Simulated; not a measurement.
**Magnetic state of GdNi from several starts**

Does GdNi prefer parallel or opposed moments?

Calculated with an electronic-structure code; PBEsol with U = 6 eV on Gd f; plane-wave spin-polarised DFT, collinear, default PAW files, self-consistent single point.

**1. The structure**

The structure is orthorhombic, space group Cmcm (No. 63). The conventional cell has a = 3.778 Å, b = 10.365 Å, c = 4.221 Å, α = 90.00°, β = 90.00°, γ = 90.00°. Nearest to Gd lie 7 Ni at 2.90 to 2.99 Å. Ni has 2 Ni at 2.58 Å and 7 Gd at 2.90 to 2.99 Å nearest. Farther neighbours are not listed.

**2. Start 1: ferro ++++**

A self-consistent run from these starting moments shows which magnetic state they lead to.

All moments start parallel, the simplest order.

File input.yaml:

```yaml
crystal:
  lattice:
    - [1.889, -5.1825, 0.0]
    - [1.889, 5.1825, 0.0]
    - [0.0, 0.0, 4.221]
  atoms:
    - { symbol: Gd, position: [0.86, 0.14, 0.25], spin: 7.0 }
    - { symbol: Gd, position: [0.14, 0.86, 0.75], spin: 7.0 }
    - { symbol: Ni, position: [0.572, 0.428, 0.25], spin: 1.0 }
    - { symbol: Ni, position: [0.428, 0.572, 0.75], spin: 1.0 }
magnetization:
  spin_polarized: true
kpoints:
  mp_grid: { grid: [12, 12, 10] }
hamiltonian:
  xc: pbesol
  hubbard:
    sites: [{ species: Gd, l: f, u_eff: 6.0 }]
    projectors: ortho-atomic
scf:
  occupations: { method: fermi_dirac, width: 0.1 }
  lower_state_search: "off"
checkpoint:
  write: ground.run
  compress: false
  write_wavefunctions: false
  write_every: 100000
```

Started as:

```bash
> dft run input.yaml --threads 4 --pin off --max-ram 8192MiB --backend cpu --events-out ev --progress --plain --runs-dir out
```

Numbers of over 12 decimals in the logs are rounded to 6 here.

What it wrote:

```text
Engine: dft, aarch64-unknown-linux-gnu
Pseudopotentials: kind: paw
Pseudopotential: Gd, paw, valence charge 18, recommended cutoff 420 eV (normal), Gd.paw
Pseudopotential: Ni, paw, valence charge 18, recommended cutoff 420 eV (normal), Ni.paw
Functional definition: PBEsol
  exchange = pbesol_x
  correlation = pbesol_c
Crystal: 4 atoms, lattice volume = 82.645 Å³
Basis set: ecut = 420 eV, 1637 PW (Γ)
Bands: 53, of which v1, the nominal top of the filled ones, is band 36 counted from 1 (35 counted from 0)
Symmetry: 8 space group operations
Space group: Cmcm (ITA 63), of the structure as read, at distance tolerance 4.4e-5 Å
Magnetic group: BNS 63.457 (UNI 555), of the structure as read, at distance tolerance 4.4e-5 Å
k-points: 258 of 1440
Non-local potential: Gd, projectors of the file, l = 0: 3, l = 1: 2, l = 2: 2, l = 3: 3
Non-local potential: Ni, projectors of the file, l = 0: 3, l = 1: 2, l = 2: 3, l = 3: 1
PAW form: soft (Blöchl's): semilocal exchange-correlation on the pseudo side does not see the compensation charge
PAW frozen core: Gd, regenerated for the run's functional, and the local potential with it (the file was generated under x = pbe(κ = 0.804, μ = 0.219515), c = pbe(β = 0.066725))
PAW frozen core: Ni, regenerated for the run's functional, and the local potential with it (the file was generated under x = pbe(κ = 0.804, μ = 0.219515), c = pbe(β = 0.066725))
PAW one-centre angular grid: Gd, 590 points (default); XC on 64 Gauss nodes
PAW one-centre angular grid: Ni, 590 points (default); XC on 64 Gauss nodes
Initial density: superposition of atomic densities (chi_scale 0.1, normalization cell)
Starting moments: Σ|m| = 16 μB on 4 of 4 sites
Initial wavefunctions: pseudopotential atomic-orbital guess
Functional: x = pbesol(κ = 0.804, μ = 0.123457), c = pbesol(β = 0.046)
SCF iter   1: F=—  HF=-30065.460298 eV  |F-HF|=—  |Δ(HF+E_count)|=         —  Δρ=3.08e-1 (↑2.09e-1 ↓3.08e-1)  dr2=3.12e1  dr2_m=4.64e1  M=15.353 μB ∫|m|=15.353 μB  β_m=0.30  ethr=3.10e-3  ⟨swp⟩=5.9  Hψ=89448  notcnv=0  defer=79
preconditioner: auto → Kerker (q_TF=auto, 2.666 Å⁻¹)  [metal: Δε(μ)=0.000 eV  Ē_g=11.503 eV  σ=0.100 eV  W_gap=0.00  n_scr=26 (ndim 8)  ℏωp=29.5 eV  f_vac=0.000  D(μ)=1.95/eV (n_scr^D=12)]
spin=Collinear: Kerker preconditioning applied to the charge; magnetization (m = ρ↑ − ρ↓) channel mixes plain (no charge-response kernel on spin).
SCF iter   2: F=—  HF=-30065.258492 eV  |F-HF|=—  |Δ(HF+E_count)|=   2.02e-1  Δρ=1.92e-1 (↑1.80e-1 ↓1.92e-1)  dr2=3.70e0  dr2_m=2.49e1  M=15.435 μB ∫|m|=15.435 μB  β_m=0.30  ethr=3.10e-3  ⟨swp⟩=3.6  Hψ=65587  notcnv=0  defer=1499
SCF iter   3: F=—  HF=-30066.287228 eV  |F-HF|=—  |Δ(HF+E_count)|=    1.03e0  Δρ=1.49e-1 (↑1.16e-1 ↓1.49e-1)  dr2=5.15e0  dr2_m=1.29e1  M=15.185 μB ∫|m|=15.188 μB  β_m=0.30  ethr=3.10e-3  ⟨swp⟩=2.8  Hψ=55811  notcnv=0  defer=1400
SCF iter   4: F=—  HF=-30066.286942 eV  |F-HF|=—  |Δ(HF+E_count)|=   2.86e-4  Δρ=1.08e-1 (↑1.08e-1 ↓9.33e-2)  dr2=1.75e0  dr2_m=7.09e0  M=15.233 μB ∫|m|=15.258 μB  β_m=0.30  ethr=3.10e-3  ⟨swp⟩=3.5  Hψ=51889  notcnv=0  defer=1442
SCF iter   5: F=—  HF=-30066.583566 eV  |F-HF|=—  |Δ(HF+E_count)|=   2.97e-1  Δρ=7.14e-2 (↑7.14e-2 ↓6.88e-2)  dr2=3.24e-2  dr2_m=3.72e0  M=15.089 μB ∫|m|=15.206 μB  β_m=0.30  ethr=2.43e-3  ⟨swp⟩=2.7  Hψ=43776  notcnv=0  defer=1324
SCF iter   6: F=—  HF=-30066.912446 eV  |F-HF|=—  |Δ(HF+E_count)|=   3.29e-1  Δρ=6.12e-2 (↑6.12e-2 ↓4.58e-2)  dr2=1.17e0  dr2_m=1.96e0  M=15.029 μB ∫|m|=15.248 μB  β_m=0.30  ethr=4.49e-5  ⟨swp⟩=2.6  Hψ=59834  notcnv=0  defer=1259
SCF iter   7: F=—  HF=-30066.918644 eV  |F-HF|=—  |Δ(HF+E_count)|=   6.20e-3  Δρ=3.73e-2 (↑3.63e-2 ↓3.73e-2)  dr2=1.82e-2  dr2_m=1.02e0  M=14.918 μB ∫|m|=15.179 μB  β_m=0.30  ethr=4.49e-5  ⟨swp⟩=2.4  Hψ=51939  notcnv=0  defer=1275
SCF iter   8: F=—  HF=-30066.983750 eV  |F-HF|=—  |Δ(HF+E_count)|=   6.51e-2  Δρ=2.87e-2 (↑2.54e-2 ↓2.87e-2)  dr2=7.86e-2  dr2_m=5.33e-1  M=14.859 μB ∫|m|=15.165 μB  β_m=0.30  ethr=2.52e-5  ⟨swp⟩=1.8  Hψ=35803  notcnv=0  defer=1225
Mixer restart at iter 8: flushing history
spin-set hold released at iteration 8 (site moments contracting): the magnetisation degrees of freedom join the quasi-Newton model from the next iteration; the mixer history was flushed
SCF iter   9: F=—  HF=-30067.022586 eV  |F-HF|=—  |Δ(HF+E_count)|=   3.88e-2  Δρ=2.04e-2 (↑2.04e-2 ↓1.84e-2)  dr2=4.17e-3  dr2_m=2.84e-1  M=14.816 μB ∫|m|=15.180 μB  β_m=0.63  ethr=2.52e-5  ⟨swp⟩=2.0  Hψ=43431  notcnv=0  defer=1225
SCF iter  10: F=—  HF=-30067.381134 eV  |F-HF|=—  |Δ(HF+E_count)|=   3.59e-1  Δρ=3.86e-2 (↑3.86e-2 ↓3.81e-2)  dr2=3.59e0  dr2_m=4.56e-3  M=14.714 μB ∫|m|=15.057 μB  β_m=0.39  ethr=5.79e-6  ⟨swp⟩=4.0  Hψ=76130  notcnv=0  defer=1231  recentre
SCF iter  11: F=—  HF=-30067.063707 eV  |F-HF|=—  |Δ(HF+E_count)|=   3.17e-1  Δρ=2.75e-3 (↑2.01e-3 ↓2.75e-3)  dr2=1.03e-3  dr2_m=4.24e-3  M=14.689 μB ∫|m|=15.170 μB  β_m=0.71  ethr=5.79e-6  ⟨swp⟩=4.3  Hψ=80221  notcnv=0  defer=1256
SCF iter  12: F=—  HF=-30067.064595 eV  |F-HF|=—  |Δ(HF+E_count)|=   8.87e-4  Δρ=1.69e-3 (↑1.69e-3 ↓3.82e-4)  dr2=1.07e-3  dr2_m=7.77e-4  M=14.663 μB ∫|m|=15.181 μB  β_m=0.86  ethr=1.42e-6  ⟨swp⟩=2.0  Hψ=35916  notcnv=0  defer=1252
SCF iter  13: F=—  HF=-30067.065017 eV  |F-HF|=—  |Δ(HF+E_count)|=   4.22e-4  Δρ=1.45e-3 (↑1.45e-3 ↓9.97e-4)  dr2=3.83e-3  dr2_m=3.97e-5  M=14.649 μB ∫|m|=15.192 μB  β_m=0.75  ethr=1.42e-6  ⟨swp⟩=1.5  Hψ=29103  notcnv=0  defer=1252
SCF iter  14: F=—  HF=-30067.064720 eV  |F-HF|=—  |Δ(HF+E_count)|=   2.96e-4  Δρ=2.35e-4 (↑2.35e-4 ↓2.30e-4)  dr2=1.33e-4  dr2_m=7.10e-7  M=14.649 μB ∫|m|=15.189 μB  β_m=0.77  ethr=1.42e-6  ⟨swp⟩=2.0  Hψ=32030  notcnv=0  defer=1252
SCF iter  15: F=—  HF=-30067.064717 eV  |F-HF|=—  |Δ(HF+E_count)|=   3.31e-6  Δρ=1.42e-4 (↑1.41e-4 ↓1.42e-4)  dr2=5.29e-5  dr2_m=1.14e-7  M=14.649 μB ∫|m|=15.190 μB  β_m=0.89  ethr=1.85e-7  ⟨swp⟩=1.5  Hψ=28099  notcnv=0  defer=1252
SCF iter  16: F=—  HF=-30067.064714 eV  |F-HF|=—  |Δ(HF+E_count)|=   3.38e-6  Δρ=4.67e-5 (↑4.67e-5 ↓1.77e-5)  dr2=3.23e-6  dr2_m=1.77e-7  M=14.650 μB ∫|m|=15.192 μB  β_m=0.94  ethr=7.34e-8  ⟨swp⟩=1.3  Hψ=27586  notcnv=0  defer=1252
SCF iter  17: F=—  HF=-30067.064714 eV  |F-HF|=—  |Δ(HF+E_count)|=   9.64e-8  Δρ=2.48e-5 (↑2.48e-5 ↓1.20e-5)  dr2=9.69e-7  dr2_m=3.27e-8  M=14.650 μB ∫|m|=15.192 μB  β_m=0.97  ethr=4.49e-9  ⟨swp⟩=1.6  Hψ=28215  notcnv=0  defer=1252
SCF iter  18: F=-30067.064714 eV  HF=-30067.064714 eV  |F-HF|=1.42e-9  |Δ(HF+E_count)|=   5.70e-8  Δρ=1.57e-6 (↑1.57e-6 ↓1.18e-6)  dr2=9.03e-10  dr2_m=1.33e-9  M=14.650 μB ∫|m|=15.192 μB  ethr=1.39e-10  ⟨swp⟩=2.1  Hψ=69336  notcnv=0
SCF 1 converged in 18 iterations: F = -30067.064714 eV  dr2 = 9.03e-10
  greatest PAW one-centre occupation: 1.001 electrons in one spin orbital (limit 2), on the Ni atom at site 3 (counted from 0), in its partial waves of l = 1
SCF converged after 18 iterations
Magnetization: 14.6499 μB (43.3249 up, 28.6751 down)
Absolute magnetization: 15.1924 μB (∫|ρ↑−ρ↓|, with the PAW one-centre terms)
Spin contamination: 0.0865 ħ² per cell (⟨S²⟩ above its minimum at these occupations)
Per-site moments (μB) at R_I (Å): [(7.122344, 1.195311), (7.122344, 1.195311), (-0.119844, 1.066290), (-0.119844, 1.066290)]
Free energy (F): -30067.064714 eV
Harris-Foulkes:  -30067.064714 eV  (|F-HF|=1.42e-9)
Internal energy: -30066.964298 eV  (E = F + TS)
E sigma→0 (E₀):  -30067.014506 eV
Entropy (-TS):   -0.100416 eV (-25.104 meV/atom)
Fermi energy:    14.471669 eV
--- Per-component energies (eV) ---
  E_band       = -716.249692
  E_kinetic    = 1380.728750
  E_local      = -12513.685231  (includes V_loc(G=0)·N_el)
  E_nonlocal   = 1854.092302
  E_hartree    = 5297.825865
  E_xc         = -633.277692
  E_vxc        = -724.699896  (∫ρ·V_xc dr)
  E_hubbard    = 0.183309  (on-site DFT+U / exact-exchange correction)
  E_vhub       = -41.738443  (the Hubbard potential's part of the band-sum identity)
  E_paw        = -15886.294827  (= ΣΔE_a)
  E_vpaw       = -1266.599972  (= ΣTr[D̂ρ^β])
  E_aug_tail   = 0.000963  (compensation charges beyond the density's cutoff)
  E_ewald      = -9568.254655
  E_core_change = 1.716919  (= ΣΔE_core)
  E_smearing   = -0.100416  (= −TS)
  E_closure    = 0.000000  (closes the sum)
  Σ components = -30067.064714   (vs F -30067.064714, Δ=0.00e0)
Occupation matrices written to <dir>
```

Run time: 46 s. Hardware: 4 threads of Arm Neoverse V2, shared host; peak memory 1.8 GiB.

In the SCF lines HF is the Harris–Foulkes energy and dr2 the Hartree energy of the density residual, in eV; the loop may stop once dr2 is under the threshold and the program's other checks hold. Hψ counts applications of the Hamiltonian.

Site moment by atom:

```tsv
atom	site moment (μB)
Gd1	7.12
Gd2	7.12
Ni3	-0.12
Ni4	-0.12
```

The run ends ferromagnetic, with moments up to 7.12 μB; some typed moments fell under 0.15 μB.

**3. Order 2, typed as antiferro +−−+**

Now an order with opposed moments, at the same cutoff and smearing.

input.yaml, the sections that differ from step 2:

```yaml
crystal:
  lattice:
    - [1.889, -5.1825, 0.0]
    - [1.889, 5.1825, 0.0]
    - [0.0, 0.0, 4.221]
  atoms:
    - { symbol: Gd, position: [0.86, 0.14, 0.25], spin: 7.0 }
    - { symbol: Gd, position: [0.14, 0.86, 0.75], spin: -7.0 }
    - { symbol: Ni, position: [0.572, 0.428, 0.25], spin: -1.0 }
    - { symbol: Ni, position: [0.428, 0.572, 0.75], spin: 1.0 }
# magnetization, kpoints, hamiltonian, scf, checkpoint: as in step 2
```

What it wrote:

```text
[...]
Crystal: 4 atoms, lattice volume = 82.645 Å³
Basis set: ecut = 420 eV, 1637 PW (Γ)
Bands: 53, of which v1, the nominal top of the filled ones, is band 36 counted from 1 (35 counted from 0)
Symmetry: 4 space group operations
[...]
k-points: 258 of 1440 (time reversal used)
[...]
Starting moments: Σ|m| = 16 μB on 4 of 4 sites
Starting magnetic order: antiferromagnet; an inversion exchanges its spin sublattices: spin-degenerate at every k-point
[...]
SCF iter   1: F=—  HF=-30065.672547 eV  |F-HF|=—  |Δ(HF+E_count)|=         —  Δρ=2.62e-1 (↑2.62e-1 ↓2.62e-1)  dr2=3.07e1  dr2_m=4.58e1  M=-0.000 μB ∫|m|=14.833 μB  β_m=0.30  ethr=3.10e-3  ⟨swp⟩=4.9  Hψ=86454  notcnv=0  defer=1388
[...]
SCF iter  19: F=-30067.030105 eV  HF=-30067.030105 eV  |F-HF|=2.70e-9  |Δ(HF+E_count)|=   5.79e-8  Δρ=2.04e-6 (↑1.15e-6 ↓2.04e-6)  dr2=4.70e-9  dr2_m=7.40e-10  M=0.000 μB ∫|m|=14.556 μB  ethr=1.39e-10  ⟨swp⟩=2.2  Hψ=74759  notcnv=0
SCF 1 converged in 19 iterations: F = -30067.030105 eV  dr2 = 4.70e-9
[...]
SCF converged after 19 iterations
Magnetization: 0.0000 μB (36.0000 up, 36.0000 down)
Absolute magnetization: 14.5557 μB (∫|ρ↑−ρ↓|, with the PAW one-centre terms)
[...]
Per-site moments (μB) at R_I (Å): [(7.069885, 1.195311), (-7.069884, 1.195311), (0.013193, 1.066290), (-0.013196, 1.066290)]
Free energy (F): -30067.030105 eV
[...]
Internal energy: -30066.929205 eV  (E = F + TS)
E sigma→0 (E₀):  -30066.979655 eV
Entropy (-TS):   -0.100900 eV (-25.225 meV/atom)
Fermi energy:    14.460269 eV
[...]
Occupation matrices written to <dir>
```

Wall time 95 s (4 threads); peak memory 2 GiB; 6.2 min of CPU time.

Site moment by atom:

```tsv
atom	site moment (μB)
Gd1	7.07
Gd2	-7.07
Ni3	0.01
Ni4	-0.01
```

The run ends antiferromagnetic, with moments up to 7.07 μB; some typed moments fell under 0.15 μB, 8.65 meV an atom above the first run in free energy.

**4. Start 3: antiferro +−+−**

The density is converged from the given moments; the state reached depends on that start.

input.yaml: that of step 3 with these lines changed.

```diff
@@ -8,4 +8,4 @@
     - { symbol: Gd, position: [0.14, 0.86, 0.75], spin: -7.0 }
-    - { symbol: Ni, position: [0.572, 0.428, 0.25], spin: -1.0 }
-    - { symbol: Ni, position: [0.428, 0.572, 0.75], spin: 1.0 }
+    - { symbol: Ni, position: [0.572, 0.428, 0.25], spin: 1.0 }
+    - { symbol: Ni, position: [0.428, 0.572, 0.75], spin: -1.0 }
 magnetization:
```

What it wrote:

```text
[...]
Crystal: 4 atoms, lattice volume = 82.645 Å³
Basis set: ecut = 420 eV, 1637 PW (Γ)
Bands: 53, of which v1, the nominal top of the filled ones, is band 36 counted from 1 (35 counted from 0)
Symmetry: 4 space group operations
[...]
k-points: 258 of 1440 (time reversal used)
[...]
Starting moments: Σ|m| = 16 μB on 4 of 4 sites
[...]
Absolute magnetization: 14.5558 μB (∫|ρ↑−ρ↓|, with the PAW one-centre terms)
[...]
Per-site moments (μB) at R_I (Å): [(7.069884, 1.195311), (-7.069885, 1.195311), (0.013213, 1.066290), (-0.013211, 1.066290)]
Free energy (F): -30067.030105 eV
[...]
Internal energy: -30066.929205 eV  (E = F + TS)
E sigma→0 (E₀):  -30066.979655 eV
Entropy (-TS):   -0.100900 eV (-25.225 meV/atom)
Fermi energy:    14.460265 eV
[...]
Occupation matrices written to <dir>
[key lines of the parts left out:]
SCF converged after 19 iterations
Magnetization: -0.0000 μB (36.0000 up, 36.0000 down)
```

Wall time 96 s (4 threads); peak memory 2 GiB; 6.3 min of CPU time.

Site moment by atom:

```tsv
atom	site moment (μB)
Gd1	7.07
Gd2	-7.07
Ni3	0.01
Ni4	-0.01
```

The run ends antiferromagnetic, with moments up to 7.07 μB; some typed moments fell under 0.15 μB, 8.65 meV an atom above the first run in free energy.

**5. Start 4: antiferro q=(0,0,1/2) +−+−−+−+**

Wavevectors q are in fractions of the reciprocal vectors of the first cell as typed.

This order needs a doubled cell of 8 atoms.

input.yaml, the sections that differ from step 4:

```yaml
crystal:
  lattice:
    - [1.889, -5.1825, 0.0]
    - [1.889, 5.1825, 0.0]
    - [0.0, 0.0, 8.442]
  atoms:
    - { symbol: Gd, position: [0.86, 0.14, 0.125], spin: 7.0 }
    - { symbol: Gd, position: [0.86, 0.14, 0.625], spin: -7.0 }
    - { symbol: Gd, position: [0.14, 0.86, 0.375], spin: 7.0 }
    - { symbol: Gd, position: [0.14, 0.86, 0.875], spin: -7.0 }
    - { symbol: Ni, position: [0.572, 0.428, 0.125], spin: -1.0 }
    - { symbol: Ni, position: [0.572, 0.428, 0.625], spin: 1.0 }
    - { symbol: Ni, position: [0.428, 0.572, 0.375], spin: -1.0 }
    - { symbol: Ni, position: [0.428, 0.572, 0.875], spin: 1.0 }
kpoints:
  mp_grid: { grid: [12, 12, 5] }
# magnetization, hamiltonian, scf, checkpoint: as in step 4
```

What it wrote:

```text
[...]
Crystal: 8 atoms, lattice volume = 165.290 Å³
Basis set: ecut = 420 eV, 3247 PW (Γ)
Bands: 106, of which v1, the nominal top of the filled ones, is band 72 counted from 1 (71 counted from 0)
Symmetry: 4 space group operations
[...]
k-points: 199 of 720
[...]
Starting moments: Σ|m| = 32 μB on 8 of 8 sites
[...]
Per-site moments (μB) at R_I (Å): [(7.081883, 1.195311), (-7.081883, 1.195311), (7.081883, 1.195311), (-7.081883, 1.195311), (-0.038629, 1.066290), (0.038629, 1.066290), (-0.038629, 1.066290), (0.038629, 1.066290)]
Free energy (F): -60134.076225 eV
[...]
Internal energy: -60133.875243 eV  (E = F + TS)
E sigma→0 (E₀):  -60133.975734 eV
Entropy (-TS):   -0.200982 eV (-25.123 meV/atom)
Fermi energy:    14.468977 eV
[...]
Occupation matrices written to <dir>
[key lines of the parts left out:]
SCF converged after 18 iterations
Magnetization: 0.0000 μB (72.0000 up, 72.0000 down)
```

The job ended after 86 s (4 threads; peak memory 4.7 GiB).

The run ends antiferromagnetic, with moments up to 7.08 μB; some typed moments fell under 0.15 μB, 6.65 meV an atom above the first run in free energy.

**6. Start 5: antiferro q=(1/2,1/2,1/2) +−+−−+−+**

The cell is doubled to 8 atoms to hold this order.

This run holds the same structure in another cell (a 5.516 → 11.032 Å, b 5.516 → 3.778 Å, c 8.442 → 6.946 Å, α 90.0 → 74.2°, β 90.0 → 37.4°, γ 139.9 → 70.0°).

input.yaml, the sections that differ from step 5:

```yaml
crystal:
  lattice:
    - [3.778, -10.365, 0.0]
    - [3.778, 0.0, 0.0]
    - [1.889, -5.1825, 4.221]
  atoms:
    - { symbol: Gd, position: [0.235, 0.14, 0.25], spin: 7.0 }
    - { symbol: Gd, position: [0.735, 0.14, 0.25], spin: -7.0 }
    - { symbol: Gd, position: [0.265, 0.86, 0.75], spin: 7.0 }
    - { symbol: Gd, position: [0.765, 0.86, 0.75], spin: -7.0 }
    - { symbol: Ni, position: [0.947, 0.428, 0.25], spin: -1.0 }
    - { symbol: Ni, position: [0.447, 0.428, 0.25], spin: 1.0 }
    - { symbol: Ni, position: [0.553, 0.572, 0.75], spin: -1.0 }
    - { symbol: Ni, position: [0.053, 0.572, 0.75], spin: 1.0 }
kpoints:
  mp_grid: { grid: [6, 12, 12] }
# magnetization, hamiltonian, scf, checkpoint: as in step 5
```

What it wrote:

```text
[...]
Crystal: 8 atoms, lattice volume = 165.290 Å³
Basis set: ecut = 420 eV, 3265 PW (Γ)
Bands: 106, of which v1, the nominal top of the filled ones, is band 72 counted from 1 (71 counted from 0)
Symmetry: 4 space group operations
[...]
k-points: 242 of 864
[...]
Starting moments: Σ|m| = 32 μB on 8 of 8 sites
[...]
Per-site moments (μB) at R_I (Å): [(7.077339, 1.195311), (-7.077340, 1.195311), (7.077339, 1.195311), (-7.077340, 1.195311), (-0.018800, 1.066290), (0.018801, 1.066290), (-0.018800, 1.066290), (0.018801, 1.066290)]
Free energy (F): -60134.070492 eV
[...]
Internal energy: -60133.869839 eV  (E = F + TS)
E sigma→0 (E₀):  -60133.970165 eV
Entropy (-TS):   -0.200653 eV (-25.082 meV/atom)
Fermi energy:    14.462045 eV
[...]
Occupation matrices written to <dir>
[key lines of the parts left out:]
SCF converged after 22 iterations
Magnetization: 0.0000 μB (72.0000 up, 72.0000 down)
```

Elapsed: 5.3 min, on 4 threads; peak memory 6.1 GiB; 21 min of CPU time.

The run ends antiferromagnetic, with moments up to 7.08 μB; some typed moments fell under 0.15 μB, 7.37 meV an atom above the first run in free energy.

**7. The states side by side**

Lowest of the starts tried; no proof of the ground state; magnetic atoms are those with over 0.25 μB in the lowest state with moments; «order kept» is no where a typed moment turned over or fell under 0.15 μB. Ranking, by row:

```tsv
typed order	final state	order kept	energy over the lowest (meV an atom)	energy (meV a magnetic atom)	largest moment (μB)	net moment (μB a cell)	atoms
ferro ++++	ferromagnetic	no	0	0	7.122	14.65	4
antiferro q=(0,0,1/2) +-+--+-+	antiferromagnetic	no	6.65	13.3	7.082	0	8
antiferro q=(1/2,1/2,1/2) +-+--+-+	antiferromagnetic	no	7.367	14.73	7.077	0	8
antiferro +--+	antiferromagnetic	no	8.652	17.3	7.07	0	4
antiferro +-+-	antiferromagnetic	no	8.652	17.3	7.07	0	4
```

**8. Summary of results**

| Property | Result |
| --- | --- |
| lowest state found | ferromagnetic (typed ferro ++++) |
| largest site moment in that state | 7.12 μB |
| net moment a cell in that state | 14.7 μB |
| next state | antiferromagnetic, 13.3 meV a magnetic atom higher |

**Reading.** Of the runs that finished, the ferromagnetic state from the start «ferro ++++» lies lowest, with moments up to 7.12 μB, 13 meV a magnetic atom below the next, an antiferromagnetic state.

**Limits.** The k meshes of the cells are not all equivalent, which blurs small differences. Only free energies at a smearing of 0.1 eV are compared; with states at the Fermi level the differences shift at zero width. Only 4 distinct end states were reached, which is no proof of the ground state: further patterns and wavevectors are not in the ranking. The cell is a database entry; whether it is the phase that this substance takes at low temperature was not checked, so the results belong to this structure alone. The program's own search for lower states was off in the run that this rests on. The 4f shell is half filled, so it carries no orbital moment to first order.

[Logs and program files are shortened in this print: banners, set-up blocks, solver, clock and traceback lines can be left out without a mark of their own.]

[Logs are printed without paths, hosts, clocks, repeated set-up lines and the standing remarks that a program may print on its own settings, such as how far it seeks lower states.]

[Hosts, paths, dates, database ids (printed as entryN), source tags and the programs' standing remarks are cut or masked in the printed files.]

[Where a cell is said to come from a database of computed structures, the database is the Materials Project.]
